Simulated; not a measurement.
# Magnetic state of FeNi3 (Awaruite) from several starts

Aim: find out whether FeNi3 (Awaruite) carries moments, and which collinear order costs least.

Main program and level: unnamed code; PBE; plane-wave spin-polarised DFT, collinear, default PAW files, self-consistent single point.

## Step 1: Starting point

The structure is cubic, space group Pm-3m (No. 221). Conventional cell: a = 3.545 Å, b = 3.545 Å, c = 3.545 Å, α = 90.00°, β = 90.00°, γ = 90.00°. Nearest to Fe lie 12 Ni at 2.51 Å. Nearest to Ni lie 4 Fe at 2.51 Å and 8 Ni at 2.51 Å. Farther neighbours are not listed.

## Step 2: Run 1 (ferro ++++)

The first start has every moment pointing the same way.

Contents of input.yaml:

```yaml
crystal:
  lattice:
    - [3.545, 0.0, 0.0]
    - [0.0, 3.545, 0.0]
    - [0.0, 0.0, 3.545]
  atoms:
    - { symbol: Fe, position: [0.0, 0.0, 0.0], spin: 2.8 }
    - { symbol: Ni, position: [0.0, 0.5, 0.5], spin: 1.0 }
    - { symbol: Ni, position: [0.5, 0.0, 0.5], spin: 1.0 }
    - { symbol: Ni, position: [0.5, 0.5, 0.0], spin: 1.0 }
magnetization:
  spin_polarized: true
kpoints:
  mp_grid: { grid: [12, 12, 12] }
hamiltonian:
  xc: pbe
scf:
  occupations: { method: fermi_dirac, width: 0.05 }
  lower_state_search: "off"
checkpoint:
  write: ground.run
  compress: false
  write_wavefunctions: false
  write_every: 100000
```

Started as:

```sh
dft run input.yaml --threads 2 --pin off --max-ram 5120MiB --backend cpu --events-out ev --progress --plain --runs-dir out
```

Numbers of over 12 decimals in the logs are rounded to 6 here.

The log of the run:

```text
Engine: dft, aarch64-unknown-linux-gnu
Pseudopotentials: kind: paw
Pseudopotential: Fe, paw, valence charge 16, recommended cutoff 420 eV (normal), Fe.paw
Pseudopotential: Ni, paw, valence charge 18, recommended cutoff 420 eV (normal), Ni.paw
Functional definition: PBE
  parameter kappa = 0.804
  parameter beta = 0.066725
  exchange = pbe_x(kappa = kappa, mu = beta*pi^2/3)
  correlation = pbe_c(beta = beta)
Crystal: 4 atoms, lattice volume = 44.550 Å³
Basis set: ecut = 420 eV, 895 PW (Γ)
Bands: 46, of which v1, the nominal top of the filled ones, is band 35 counted from 1 (34 counted from 0)
Symmetry: 48 space group operations
Space group: Pm-3m (ITA 221), of the structure as read, at distance tolerance 3.5e-5 Å
Magnetic group: BNS 221.92 (UNI 1594), of the structure as read, at distance tolerance 3.5e-5 Å
k-points: 84 of 1728
Non-local potential: Fe, projectors of the file, l = 0: 3, l = 1: 2, l = 2: 3, l = 3: 1
Non-local potential: Ni, projectors of the file, l = 0: 3, l = 1: 2, l = 2: 3, l = 3: 1
PAW form: soft (Blöchl's): semilocal exchange-correlation on the pseudo side does not see the compensation charge
PAW one-centre angular grid: Fe, 590 points (default); XC on 64 Gauss nodes
PAW one-centre angular grid: Ni, 590 points (default); XC on 64 Gauss nodes
Initial density: superposition of atomic densities (chi_scale 0.1, normalization cell)
Starting moments: Σ|m| = 5.8 μB on 4 of 4 sites
Initial wavefunctions: pseudopotential atomic-orbital guess
Functional: x = pbe(κ = 0.804, μ = 0.219515), c = pbe(β = 0.066725)
SCF iter   1: F=—  HF=-22000.167370 eV  |F-HF|=—  |Δ(HF+E_count)|=         —  Δρ=1.23e-1 (↑2.54e-2 ↓1.23e-1)  dr2=8.38e0  dr2_m=1.24e0  M=4.714 μB ∫|m|=4.884 μB  β_m=0.30  ethr=3.10e-3  ⟨swp⟩=5.5  Hψ=24964  notcnv=0  defer=54
preconditioner: auto → Kerker (q_TF=auto, 2.942 Å⁻¹)  [metal: Δε(μ)=0.010 eV  Ē_g=9.529 eV  σ=0.050 eV  W_gap=0.05  n_scr=18 (ndim 8)  ℏωp=34.3 eV  f_vac=0.000  D(μ)=2.85/eV (n_scr^D=26)]
spin=Collinear: Kerker preconditioning applied to the charge; magnetization (m = ρ↑ − ρ↓) channel mixes plain (no charge-response kernel on spin).
SCF iter   2: F=—  HF=-22000.546692 eV  |F-HF|=—  |Δ(HF+E_count)|=   3.79e-1  Δρ=1.43e-1 (↑4.81e-2 ↓1.43e-1)  dr2=1.47e1  dr2_m=9.70e-1  M=4.771 μB ∫|m|=4.985 μB  β_m=0.30  ethr=3.10e-3  ⟨swp⟩=3.0  Hψ=14025  notcnv=0  defer=558
SCF iter   3: F=—  HF=-21999.976781 eV  |F-HF|=—  |Δ(HF+E_count)|=   5.70e-1  Δρ=6.55e-2 (↑1.22e-2 ↓6.55e-2)  dr2=1.42e0  dr2_m=5.87e-1  M=4.800 μB ∫|m|=5.082 μB  β_m=0.30  ethr=3.10e-3  ⟨swp⟩=3.2  Hψ=11972  notcnv=0  defer=557
SCF iter   4: F=—  HF=-21999.967503 eV  |F-HF|=—  |Δ(HF+E_count)|=   9.28e-3  Δρ=2.55e-2 (↑2.55e-2 ↓1.65e-2)  dr2=6.00e-1  dr2_m=3.40e-2  M=4.815 μB ∫|m|=5.134 μB  β_m=0.30  ethr=2.03e-3  ⟨swp⟩=2.0  Hψ=10211  notcnv=0  defer=504
SCF iter   5: F=—  HF=-21999.971612 eV  |F-HF|=—  |Δ(HF+E_count)|=   4.11e-3  Δρ=1.70e-2 (↑1.59e-2 ↓1.70e-2)  dr2=6.73e-3  dr2_m=1.09e-1  M=4.813 μB ∫|m|=5.171 μB  β_m=0.30  ethr=8.58e-4  ⟨swp⟩=2.0  Hψ=8418  notcnv=0  defer=504
SCF iter   6: F=—  HF=-21999.995660 eV  |F-HF|=—  |Δ(HF+E_count)|=   2.40e-2  Δρ=1.50e-2 (↑1.50e-2 ↓5.82e-3)  dr2=7.78e-2  dr2_m=3.26e-2  M=4.816 μB ∫|m|=5.202 μB  β_m=0.30  ethr=9.61e-6  ⟨swp⟩=2.0  Hψ=13964  notcnv=0  defer=504
SCF iter   7: F=—  HF=-22000.002753 eV  |F-HF|=—  |Δ(HF+E_count)|=   7.09e-3  Δρ=1.07e-2 (↑1.07e-2 ↓9.07e-3)  dr2=1.31e-3  dr2_m=3.99e-2  M=4.814 μB ∫|m|=5.223 μB  β_m=0.30  ethr=9.61e-6  ⟨swp⟩=2.2  Hψ=11819  notcnv=0  defer=504
SCF iter   8: F=—  HF=-22000.009340 eV  |F-HF|=—  |Δ(HF+E_count)|=   6.59e-3  Δρ=9.46e-3 (↑7.79e-3 ↓9.46e-3)  dr2=1.52e-3  dr2_m=3.03e-2  M=4.813 μB ∫|m|=5.240 μB  β_m=0.30  ethr=1.87e-6  ⟨swp⟩=2.0  Hψ=10510  notcnv=0  defer=504
SCF iter   9: F=—  HF=-22000.014025 eV  |F-HF|=—  |Δ(HF+E_count)|=   4.68e-3  Δρ=8.63e-3 (↑5.81e-3 ↓8.63e-3)  dr2=4.25e-3  dr2_m=2.12e-2  M=4.813 μB ∫|m|=5.253 μB  β_m=0.30  ethr=1.87e-6  ⟨swp⟩=2.0  Hψ=10417  notcnv=0  defer=503
Mixer restart at iter 9: flushing history
spin-set hold released at iteration 9 (site moments contracting): the magnetisation degrees of freedom join the quasi-Newton model from the next iteration; the mixer history was flushed
SCF iter  10: F=—  HF=-22000.016917 eV  |F-HF|=—  |Δ(HF+E_count)|=   2.89e-3  Δρ=5.20e-3 (↑5.20e-3 ↓4.64e-3)  dr2=3.81e-4  dr2_m=9.74e-3  M=4.814 μB ∫|m|=5.265 μB  β_m=0.54  ethr=1.87e-6  ⟨swp⟩=2.0  Hψ=10633  notcnv=0  defer=503
SCF iter  11: F=—  HF=-22000.027083 eV  |F-HF|=—  |Δ(HF+E_count)|=   1.02e-2  Δρ=1.65e-2 (↑2.14e-3 ↓1.65e-2)  dr2=1.40e-1  dr2_m=2.29e-2  M=4.804 μB ∫|m|=5.277 μB  β_m=0.16  ethr=5.44e-7  ⟨swp⟩=2.2  Hψ=14877  notcnv=0  defer=503  recentre
SCF iter  12: F=—  HF=-22000.019564 eV  |F-HF|=—  |Δ(HF+E_count)|=   7.52e-3  Δρ=3.25e-3 (↑3.25e-3 ↓2.74e-3)  dr2=2.19e-4  dr2_m=3.58e-3  M=4.814 μB ∫|m|=5.280 μB  β_m=0.53  ethr=5.44e-7  ⟨swp⟩=2.2  Hψ=15159  notcnv=0  defer=504
SCF iter  13: F=—  HF=-22000.020892 eV  |F-HF|=—  |Δ(HF+E_count)|=   1.33e-3  Δρ=1.10e-3 (↑2.36e-4 ↓1.10e-3)  dr2=4.96e-4  dr2_m=9.99e-5  M=4.815 μB ∫|m|=5.305 μB  β_m=0.76  ethr=3.12e-7  ⟨swp⟩=2.0  Hψ=12377  notcnv=0  defer=503
SCF iter  14: F=—  HF=-22000.020902 eV  |F-HF|=—  |Δ(HF+E_count)|=   1.01e-5  Δρ=8.00e-4 (↑2.11e-4 ↓8.00e-4)  dr2=3.74e-4  dr2_m=4.24e-5  M=4.815 μB ∫|m|=5.306 μB  β_m=0.88  ethr=3.12e-7  ⟨swp⟩=1.0  Hψ=7333  notcnv=0  defer=502
SCF iter  15: F=—  HF=-22000.020888 eV  |F-HF|=—  |Δ(HF+E_count)|=   1.44e-5  Δρ=1.34e-4 (↑7.59e-5 ↓1.34e-4)  dr2=1.41e-5  dr2_m=5.51e-7  M=4.815 μB ∫|m|=5.306 μB  β_m=0.68  ethr=3.12e-7  ⟨swp⟩=1.1  Hψ=7286  notcnv=0  defer=502
SCF iter  16: F=—  HF=-22000.020879 eV  |F-HF|=—  |Δ(HF+E_count)|=   8.53e-6  Δρ=1.41e-4 (↑4.69e-5 ↓1.41e-4)  dr2=1.46e-5  dr2_m=1.00e-6  M=4.815 μB ∫|m|=5.306 μB  β_m=0.84  ethr=2.02e-8  ⟨swp⟩=2.0  Hψ=9938  notcnv=0  defer=502
SCF iter  17: F=—  HF=-22000.020879 eV  |F-HF|=—  |Δ(HF+E_count)|=   4.56e-7  Δρ=3.80e-5 (↑1.82e-5 ↓3.80e-5)  dr2=1.34e-6  dr2_m=4.37e-8  M=4.815 μB ∫|m|=5.307 μB  β_m=0.85  ethr=2.02e-8  ⟨swp⟩=1.0  Hψ=7226  notcnv=0  defer=502
SCF iter  18: F=-22000.020879 eV  HF=-22000.020879 eV  |F-HF|=7.91e-8  |Δ(HF+E_count)|=   6.01e-8  Δρ=1.26e-5 (↑1.99e-6 ↓1.26e-5)  dr2=9.22e-8  dr2_m=1.22e-8  M=4.815 μB ∫|m|=5.307 μB  ethr=1.43e-10  ⟨swp⟩=2.0  Hψ=18722  notcnv=0
SCF 1 converged in 18 iterations: F = -22000.020879 eV  dr2 = 9.22e-8
  greatest PAW one-centre occupation: 1.002 electrons in one spin orbital (limit 2), on the Fe atom at site 0 (counted from 0), in its partial waves of l = 1
SCF converged after 18 iterations
Magnetization: 4.8154 μB (37.4077 up, 32.5923 down)
Absolute magnetization: 5.3095 μB (∫|ρ↑−ρ↓|, with the PAW one-centre terms)
Spin contamination: 0.1029 ħ² per cell (⟨S²⟩ above its minimum at these occupations)
Per-site moments (μB) at R_I (Å): [(2.912679, 1.034011), (0.685096, 1.034011), (0.685096, 1.034011), (0.685096, 1.034011)]
Free energy (F): -22000.020879 eV
Harris-Foulkes:  -22000.020879 eV  (|F-HF|=7.91e-8)
Internal energy: -21999.996848 eV  (E = F + TS)
E sigma→0 (E₀):  -22000.008863 eV
Entropy (-TS):   -0.024031 eV (-6.008 meV/atom)
Fermi energy:    18.273773 eV
--- Per-component energies (eV) ---
  E_band       = -1082.288449
  E_kinetic    = 1194.104607
  E_local      = -12495.245514  (includes V_loc(G=0)·N_el)
  E_nonlocal   = 2126.141052
  E_hartree    = 5223.141684
  E_xc         = -371.881491
  E_vxc        = -479.291716  (∫ρ·V_xc dr)
  E_paw        = -6255.612958  (= ΣΔE_a)
  E_vpaw       = -1874.293907  (= ΣTr[D̂ρ^β])
  E_aug_tail   = 0.001719  (compensation charges beyond the density's cutoff)
  E_ewald      = -11420.645946
  E_smearing   = -0.024031  (= −TS)
  E_closure    = -0.000000  (closes the sum)
  Σ components = -22000.020879   (vs F -22000.020879, Δ=0.00e0)
```

Run time: 14 s. Hardware: 2 threads of Arm Neoverse V1, shared host; peak memory 0.49 GiB; 27 s of CPU time.

The column dr2 measures how far the density is from self-consistency, as an energy; F and HF (Harris–Foulkes) agree once it is small.

Site moment by atom:

```csv
atom,site moment (μB)
Fe1,2.91
Ni2,0.69
Ni3,0.69
Ni4,0.69
```

The run ends ferromagnetic, with moments up to 2.91 μB.

## Step 3: Order 2, typed as antiferro q=(0,0,1/2) +−+−−+−+

Wavevectors q are in fractions of the reciprocal vectors of the first cell as typed.

Opposed moments come next; the k mesh has the same density, so that energies compare.

The cell is doubled to 8 atoms to hold this order.

input.yaml, the sections that differ from step 2:

```yaml
crystal:
  lattice:
    - [3.545, 0.0, 0.0]
    - [0.0, 3.545, 0.0]
    - [0.0, 0.0, 7.09]
  atoms:
    - { symbol: Fe, position: [0.0, 0.0, 0.0], spin: 2.8 }
    - { symbol: Fe, position: [0.0, 0.0, 0.5], spin: -2.8 }
    - { symbol: Ni, position: [0.0, 0.5, 0.25], spin: 1.0 }
    - { symbol: Ni, position: [0.0, 0.5, 0.75], spin: -1.0 }
    - { symbol: Ni, position: [0.5, 0.0, 0.25], spin: -1.0 }
    - { symbol: Ni, position: [0.5, 0.0, 0.75], spin: 1.0 }
    - { symbol: Ni, position: [0.5, 0.5, 0.0], spin: -1.0 }
    - { symbol: Ni, position: [0.5, 0.5, 0.5], spin: 1.0 }
kpoints:
  mp_grid: { grid: [12, 12, 6] }
# magnetization, hamiltonian, scf, checkpoint: as in step 2
```

The log of the run:

```text
[...]
Crystal: 8 atoms, lattice volume = 89.100 Å³
Basis set: ecut = 420 eV, 1747 PW (Γ)
Bands: 91, of which v1, the nominal top of the filled ones, is band 70 counted from 1 (69 counted from 0)
Symmetry: 8 space group operations
[...]
k-points: 112 of 864 (time reversal used)
[...]
Starting moments: Σ|m| = 11.6 μB on 8 of 8 sites
Starting magnetic order: antiferromagnet; a translation exchanges its spin sublattices: spin-degenerate at every k-point
[...]
SCF iter   1: F=—  HF=-43999.663487 eV  |F-HF|=—  |Δ(HF+E_count)|=         —  Δρ=1.14e-1 (↑1.14e-1 ↓1.14e-1)  dr2=2.13e1  dr2_m=5.64e0  M=0.000 μB ∫|m|=8.467 μB  β_m=0.30  ethr=3.10e-3  ⟨swp⟩=4.2  Hψ=31075  notcnv=0  defer=457
[...]
SCF iter  21: F=-43999.569474 eV  HF=-43999.569474 eV  |F-HF|=8.43e-8  |Δ(HF+E_count)|=   3.63e-8  Δρ=6.03e-6 (↑6.03e-6 ↓6.03e-6)  dr2=9.11e-8  dr2_m=4.42e-9  M=0.000 μB ∫|m|=7.170 μB  ethr=7.14e-11  ⟨swp⟩=2.0  Hψ=26151  notcnv=0
SCF 1 converged in 21 iterations: F = -43999.569474 eV  dr2 = 9.11e-8
[...]
SCF converged after 21 iterations
Magnetization: 0.0000 μB (70.0000 up, 70.0000 down)
Absolute magnetization: 7.2312 μB (∫|ρ↑−ρ↓|, with the PAW one-centre terms)
[...]
Per-site moments (μB) at R_I (Å): [(2.947878, 1.034011), (-2.947878, 1.034011), (-4.61241259862532e-6, 1.034011), (4.612412598629344e-6, 1.034011), (4.612412598406691e-6, 1.034011), (-4.612412598402662e-6, 1.034011), (0.370384, 1.034011), (-0.370384, 1.034011)]
Free energy (F): -43999.569474 eV
[...]
Internal energy: -43999.479284 eV  (E = F + TS)
E sigma→0 (E₀):  -43999.524379 eV
Entropy (-TS):   -0.090190 eV (-11.274 meV/atom)
Fermi energy:    18.063715 eV
[...]
```

Wall time 87 s (2 threads); peak memory 1.1 GiB.

Site moment by atom:

```csv
atom,site moment (μB)
Fe1,2.95
Fe2,-2.95
Ni3,0.00
Ni4,0.00
Ni5,0.00
Ni6,0.00
Ni7,0.37
Ni8,-0.37
```

The run ends antiferromagnetic, with moments up to 2.95 μB; some typed moments turned over, 59.0 meV an atom above the first run in free energy.

## Step 4: Start 3: antiferro q=(0,0,1/2) +−+−−++−

A self-consistent run from these starting moments shows which magnetic state they lead to.

This order needs a doubled cell of 8 atoms.

Changes to input.yaml since step 3:

```diff
@@ -12,4 +12,4 @@
     - { symbol: Ni, position: [0.5, 0.0, 0.75], spin: 1.0 }
-    - { symbol: Ni, position: [0.5, 0.5, 0.0], spin: -1.0 }
-    - { symbol: Ni, position: [0.5, 0.5, 0.5], spin: 1.0 }
+    - { symbol: Ni, position: [0.5, 0.5, 0.0], spin: 1.0 }
+    - { symbol: Ni, position: [0.5, 0.5, 0.5], spin: -1.0 }
 magnetization:
```

The log of the run:

```text
[...]
Crystal: 8 atoms, lattice volume = 89.100 Å³
Basis set: ecut = 420 eV, 1747 PW (Γ)
Bands: 91, of which v1, the nominal top of the filled ones, is band 70 counted from 1 (69 counted from 0)
Symmetry: 8 space group operations
[...]
k-points: 112 of 864 (time reversal used)
[...]
Starting moments: Σ|m| = 11.6 μB on 8 of 8 sites
[...]
Per-site moments (μB) at R_I (Å): [(2.947895, 1.034011), (-2.947895, 1.034011), (5.981864031418879e-6, 1.034011), (-5.9818640314148496e-6, 1.034011), (-5.9818640315880585e-6, 1.034011), (5.981864031592088e-6, 1.034011), (0.370370, 1.034011), (-0.370370, 1.034011)]
Free energy (F): -43999.569474 eV
[...]
Internal energy: -43999.479285 eV  (E = F + TS)
E sigma→0 (E₀):  -43999.524380 eV
Entropy (-TS):   -0.090189 eV (-11.274 meV/atom)
Fermi energy:    18.063700 eV
[...]
[key lines of the parts left out:]
SCF converged after 20 iterations
Magnetization: 0.0000 μB (70.0000 up, 70.0000 down)
```

The job ended after 87 s (2 threads; peak memory 1.1 GiB; 2.9 min of CPU time).

Site moment by atom:

```csv
atom,site moment (μB)
Fe1,2.95
Fe2,-2.95
Ni3,0.00
Ni4,0.00
Ni5,0.00
Ni6,0.00
Ni7,0.37
Ni8,-0.37
```

The run ends antiferromagnetic, with moments up to 2.95 μB; some typed moments fell under 0.15 μB, 59.0 meV an atom above the first run in free energy.

[end of part 1 of 2]

[Logs and program files are shortened in this print: banners, set-up blocks, solver, clock and traceback lines can be left out without a mark of their own.]

[Logs are printed without paths, hosts, clocks, repeated set-up lines and the standing remarks that a program may print on its own settings, such as how far it seeks lower states.]

[Hosts, paths, dates, database ids (printed as entryN), source tags and the programs' standing remarks are cut or masked in the printed files.]

[Where a cell is said to come from a database of computed structures, the database is the Materials Project.]
